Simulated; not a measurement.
# The vacancy V_P in BP (F-43m) at charge −1, part 2 of 2

How does the lattice of BP (F-43m) respond to V_P at charge −1, and which states lie at the filling edge? The model is a cell of 54 host atoms with 1 P taken out.

Plane-wave PAW DFT, r2SCAN; relaxation and single points of a defect supercell at fixed charge in a uniform background.

So far: The starting structure; Relaxing the atoms, r2SCAN.

**3. Levels and charges at this geometry**

Level of this step: plane-wave PAW DFT, r2SCAN; single point of a charged defect supercell on the structure relaxed with r2SCAN.

This run also reports how far each state near the gap is spread, and the spin density at the nuclei.

Input file qm1_M2.point/input.yaml:

```yaml
crystal:
  checkpoint: "../qm1_M2.relax.run"
  host: checkpoint
total_charge: -1
basis:
  ecutwfc: 500
  xc_grid: 2
hamiltonian:
  xc: r2scan
kpoints:
  mp_grid: { grid: [2, 2, 2], shift: [0.5, 0.5, 0.5] }
magnetization:
  spin_polarized: true
  initial_magnetization: 2
  spin_locking: { lock_magnetization: hard }
scf:
  occupations: { method: fixed }
  max_iter: 60
output:
  forces: true
  eigenvalues: true
  charged_corrections:
    epsilon: 9.31
    static_epsilon: 9.42
    defect_position: [0.25, 0.583333, 0.583333]
  eigenstates: { localisation: true }
  populations: true
  efg: {}
checkpoint:
  read: "../qm1_M2.relax.run"
  write: "../qm1_M2.point.run"
  compress: false
  write_wavefunctions: false
  write_every: 100000
```

Started as:

```
dft run input.yaml --threads 4 --pin off --max-ram 7536MiB --backend cpu --events-out ev --progress --plain --runs-dir out
```

Numbers of over 12 decimals in the logs are rounded to 6 here.

What it wrote:

```text
[...]
crystal.checkpoint: the structure is that of <dir>, a `relax` run, at its step 6: its result, under r2scan at a charge of -1 e; 53 atoms read, 0 with a starting moment; crystal.structure_sha256 for this input is
[...]
Crystal: 53 atoms, lattice volume = 630.197 Å³
Basis set: ecut = 500 eV, 16049 PW (Γ), exchange–correlation on 144×144×144 points (8 copies of the dense FFT grid, shifted against one another)
Bands: 160, of which v1, the nominal top of the filled ones, is band 106 counted from 1 (105 counted from 0)
Symmetry: 1 space group operations
[...]
k-points: 4 of 8 (time reversal used)
[...]
Stability of the state it starts from, as read at its close in the collinear treatment: not read, because the mixer in use, unlike msr1, does not test its closes by its own steps (another_mixer); its run was given moments
Starting moments: Σ|m| = 2 μB on 53 of 53 sites; this step starts from the density that it was given
[...]
SCF iter   1: F=—  HF=-23975.536949 eV  |F-HF|=—  |Δ(HF+E_count)|=         —  Δρ=5.99e-7 (↑5.94e-7 ↓5.99e-7)  dr2=7.61e-9  dr2_τ=1.92e-11  dr2_m=1.53e-11  M=2.000 μB ∫|m|=3.101 μB  β_m=1.20  ethr=1.14e-11  ⟨swp⟩=3.4  Hψ=3007  notcnv=0
[...]
SCF iter   2: F=-23975.536949 eV  HF=-23975.536949 eV  |F-HF|=8.73e-10  |Δ(HF+E_count)|=  9.28e-10  Δρ=4.58e-7 (↑4.58e-7 ↓4.56e-7)  dr2=4.42e-9  dr2_τ=9.35e-12  dr2_m=1.78e-12  M=2.000 μB ∫|m|=3.101 μB  ethr=3.59e-12  ⟨swp⟩=2.0  Hψ=1699  notcnv=0
SCF 1 converged in 2 iterations: F = -23975.536949 eV  dr2 = 4.42e-9
[...]
this state was not tested for a lower state beside it, because the mixer in use, unlike msr1, does not test its closes by its own steps (another_mixer; see scf.mixing.algorithm and scf.lower_state_search)
SCF converged after 2 iterations
Magnetization: 2.0000 μB (107.0000 up, 105.0000 down)
Absolute magnetization: 3.1106 μB (∫|ρ↑−ρ↓|, with the PAW one-centre terms)
[...]
Per-site moments (μB) at R_I (Å): [(0.00218727, 0.810907), (-0.0019972, 0.810841), (0.00321171, 0.808960), [... 50 left out ...]
Free energy (F): -23975.536949 eV
[...]
Internal energy: -23975.536949 eV  (E = F + TS)
E sigma→0 (E₀):  -23975.536949 eV
Fermi energy:    10.087086 (↑ 10.114276, ↓ 8.783067) eV
[...]
--- Forces (eV/Å), atoms counted from 1 ---
  atom   1  B     -0.00029298    -0.00010578     0.00029146
  atom   2  P     -0.00052382     0.00005553     0.00055004
  [... 10 atoms left out ...]
  atom  13  P     -0.00021658     0.00034115     0.00004751
  [... 2 atoms left out ...]
  atom  16  B     -0.00062035     0.00192650     0.00045082
  [... 8 atoms left out ...]
  atom  25  P      0.00055389     0.00008619    -0.00023187
  [... 1 atom left out ...]
  atom  27  P      0.00024016    -0.00044777    -0.00028652
  atom  28  B      0.00093912    -0.00160632    -0.00047601
  [... 3 atoms left out ...]
  atom  32  B     -0.00118796    -0.00087996     0.00181113
  [... 1 atom left out ...]
  atom  34  B      0.00070932    -0.00031486    -0.00000645
  [... 10 atoms left out ...]
  atom  45  P     -0.00017314    -0.00003539    -0.00074599
  [... 1 atom left out ...]
  atom  47  P      0.00047335     0.00000353    -0.00013108
  [... 3 atoms left out ...]
  atom  51  P      0.00077532     0.00014839     0.00030641
  [... 2 atoms left out ...]
  max |Σ_I F_I| component: 5.01e-3 eV/Å
--- PAW observables at the nuclei: V_zz in 10²¹ V/m², potentials from the cell's mean, atoms counted from 1 ---
  [... 24 lines on atoms farther from the defect left out ...]
  atom  13  P  V_zz =    -1.501541   η = 0.1874   by run symmetry: allowed
            electrostatic potential = -1494.898802 V   contact ρ = 15990.344220 e/Å³   contact ρ_s (e/Å³): all electrons -0.101373, valence -0.082214
  [... 4 lines on atoms farther from the defect left out ...]
  atom  16  B  V_zz =    +1.281763   η = 0.0390   by run symmetry: allowed
[...]
atom  25  P  V_zz =    -1.318563   η = 0.4054   by run symmetry: allowed
[...]
atom  27  P  V_zz =    -1.377380   η = 0.6889   by run symmetry: allowed
[...]
atom  28  B  V_zz =    +0.349299   η = 0.1720   by run symmetry: allowed
[...]
atom  32  B  V_zz =    +0.349412   η = 0.1718   by run symmetry: allowed
[...]
atom  34  B  V_zz =    +0.419183   η = 0.1493   by run symmetry: allowed
[...]
atom  45  P  V_zz =    +0.807116   η = 0.8216   by run symmetry: allowed
[...]
atom  47  P  V_zz =    -0.910933   η = 0.7088   by run symmetry: allowed
[...]
atom  51  P  V_zz =    -0.911576   η = 0.7056   by run symmetry: allowed
[...]
--- Charged-cell corrections in eV (Makov–Payne, q = -1.000 e, ε = 9.310 of the electrons, 9.420 with the ions) ---
[...]
E_corr1          = +0.260527  (monopole, q²α_M/2εL)
  F Makov-Payne    = n/a  (the rows are of the electrons' constant alone; dft place-levels tells what screens the charge)
[...]
--- Band table (eV; the first three rows and the last of 8) ---
[...]
[... further k-points left out ...]
--- Löwdin populations: 53 sites ---
  site symbol       q [e]    m [muB]
     0      B      3.6950     0.0044
     1      P      4.2638    -0.0043
  [... 10 atoms left out ...]
    12      P      4.2283    -0.0245
  [... 2 atoms left out ...]
    15      B      3.6084    -0.3926
  [... 8 atoms left out ...]
    24      P      4.2358    -0.0372
  [... 1 atom left out ...]
    26      P      4.2349    -0.0362
    27      B      3.6756     0.6914
  [... 3 atoms left out ...]
    31      B      3.6755     0.6913
  [... 1 atom left out ...]
    33      B      3.6773     0.6634
  [... 10 atoms left out ...]
    44      P      4.2419     0.0273
  [... 1 atom left out ...]
    46      P      4.2414     0.0267
  [... 3 atoms left out ...]
    50      P      4.2413     0.0267
  [... 2 atoms left out ...]
  spilling = 0.009049 (of n_electrons = 212.000000)
```

Run time: 43 s. Hardware: 4 threads of Arm Neoverse V2, shared host; peak memory 2.9 GiB.

States next to the filling edge at the first k-point, on the run's own zero (eigenstates.tsv). The participation number counts the atoms that a state is spread over, of 53; bands count from 0.

```csv
spin,band,energy (eV),occupation,participation,largest share on,share
down,99,7.579,1.00,46.1,B26,0.03
down,100,7.587,1.00,46.4,B44,0.03
down,101,7.682,1.00,47.8,B44,0.03
down,102,8.123,1.00,11.0,B16,0.27
down,103,8.418,1.00,48.4,B9,0.03
down,104,8.476,1.00,46.7,B28,0.05
down,105,10.581,0.00,22.9,B16,0.14
down,106,10.736,0.00,51.2,P17,0.03
down,107,10.752,0.00,50.7,B34,0.03
down,108,10.936,0.00,44.8,B16,0.05
down,109,11.055,0.00,48.2,B34,0.04
up,101,7.573,1.00,46.0,B34,0.05
up,102,7.632,1.00,47.4,B34,0.03
up,103,8.322,1.00,46.0,B9,0.03
up,104,8.380,1.00,47.5,B9,0.03
up,105,9.729,1.00,6.4,B34,0.37
up,106,10.114,1.00,7.6,B28,0.25
up,107,10.678,0.00,43.5,B16,0.08
up,108,10.779,0.00,50.4,P17,0.03
up,109,10.834,0.00,49.2,P29,0.03
up,110,10.973,0.00,28.0,B16,0.14
up,111,11.089,0.00,44.2,P23,0.03
```

Under r2SCAN at the first k-point of a 2×2×2 shifted mesh, the highest filled state is spin up, spread over 8 of 53 atoms, and the lowest empty one, 0.47 eV above it, is spin down, spread over 23 of 53 atoms.

Löwdin populations of the atoms near the centre, and their excess over far atoms of the same element, which can also hold differences between inequivalent host sites (the log counts sites from 0):

```csv
atom,distance from the centre (Å),electrons,excess
B16,2.04,3.608,-0.084
B32,2.10,3.676,-0.017
B34,2.10,3.677,-0.015
B28,2.12,3.676,-0.017
P51,3.17,4.241,-0.022
P25,3.17,4.236,-0.028
P45,3.18,4.242,-0.022
P27,3.18,4.235,-0.029
```

The largest moments in the atoms' spheres: B28 0.26, B32 0.26, B34 0.26, B16 -0.14, B22 0.04, B30 0.04 μB.

Isotropic hyperfine couplings from the contact spin densities (Fermi contact term with core polarisation, no dipolar part), the largest:

```csv
atom,isotope,distance from the centre (Å),contact spin density (e/Å³),A (MHz)
B32,11B,2.10,0.964,102.5
B28,11B,2.12,0.963,102.3
B34,11B,2.10,0.937,99.6
B16,11B,2.04,-0.372,-39.6
P21,31P,3.19,-0.279,-37.4
P25,31P,3.17,-0.279,-37.4
P27,31P,3.18,-0.278,-37.3
P51,31P,3.17,0.212,28.5
P47,31P,3.18,0.212,28.4
P45,31P,3.18,0.207,27.7
```

From the caveats of place-levels on the r2SCAN run of this state at a 2×2×2 shifted mesh, each cut to its opening words:

- charge −1 (2 μB): it parts from the run at its places by a charge that spreads by about 1.5 Å along one vector (1.4 Å or more is wide), by its potential at epsilon 9.31, taken [...]
- charge −1 (2 μB): its alignment with the host at atomic sites is doubtful: the mean over the far sites moves by +0.0511 eV from their farther parts to their nearer, more than [...]
- charge −1 (2 μB): flagged: stability check not made

**4. Summary of results**

```yaml
charge: −1
total_moment: 2.00 μB, locked in the input
energy_over_the_lowest_state_of_this_charge_uncorrected: 0.07 eV
energy_gained_in_the_first_finished_relaxation_of_this_state_as_set_up: 1.65 eV, from the randomly displaced start
largest_displacement_from_the_ideal_sites: 0.14 Å
atoms_nearest_to_the_centre: B 2.04, B 2.10, B 2.10, B 2.12, P 3.17, P 3.17, P 3.18, P 3.18, P 3.18, P 3.18, P 3.18, P 3.19, P 3.19, P 3.20 Å
highest_filled_state_at_the_first_k_point: spin up, spread over 8 of 53 atoms
lowest_empty_state_at_the_first_k_point: 0.47 eV above it, spin down, spread over 23 of 53 atoms
largest_contact_hyperfine_coupling: 102 MHz (11B, B32)
```

In words: At charge −1 the cell relaxes by 1.65 eV from its start (a figure that depends in part on that start) in its first finished relaxation; after the last one (r2SCAN) atoms stand up to 0.14 Å from the ideal sites; at the first k-point the highest filled state is spread over 8 of 53 atoms and the lowest empty one lies 0.47 eV above it. place-levels (r2SCAN) holds charge −1 at 0 μB (lowest) and 2 μB (0.06 eV over the lowest), and puts (0/−1) at 1.41 eV above the valence top, with a gap of 1.41 eV. Another run of this charge, with another spin or start, lies 0.07 eV lower under r2SCAN at a 2×2×2 shifted mesh, a margin that sampling or further relaxation can turn. The energy fell by 1.655 eV from the randomly displaced start; against the sites as typed, B28 ends farthest off, by 0.14 Å, once the mean shift is taken out. What this leaves open: r2SCAN makes the gap too small and tends to spread out bound carriers.

[Logs are printed without paths, hosts, clocks, repeated set-up lines and the standing remarks that a program may print on its own settings, such as how far it seeks lower states.]

[Hosts, paths, dates, database ids (printed as entryN), source tags and the programs' standing remarks are cut or masked in the printed files.]

[A defect's name tells the site on which it was built; relaxed atoms can leave that site.]

[For some hosts the program warned that the k-mesh of the response run may be too coarse for force constants and the static dielectric constant; such warnings are not shown here.]
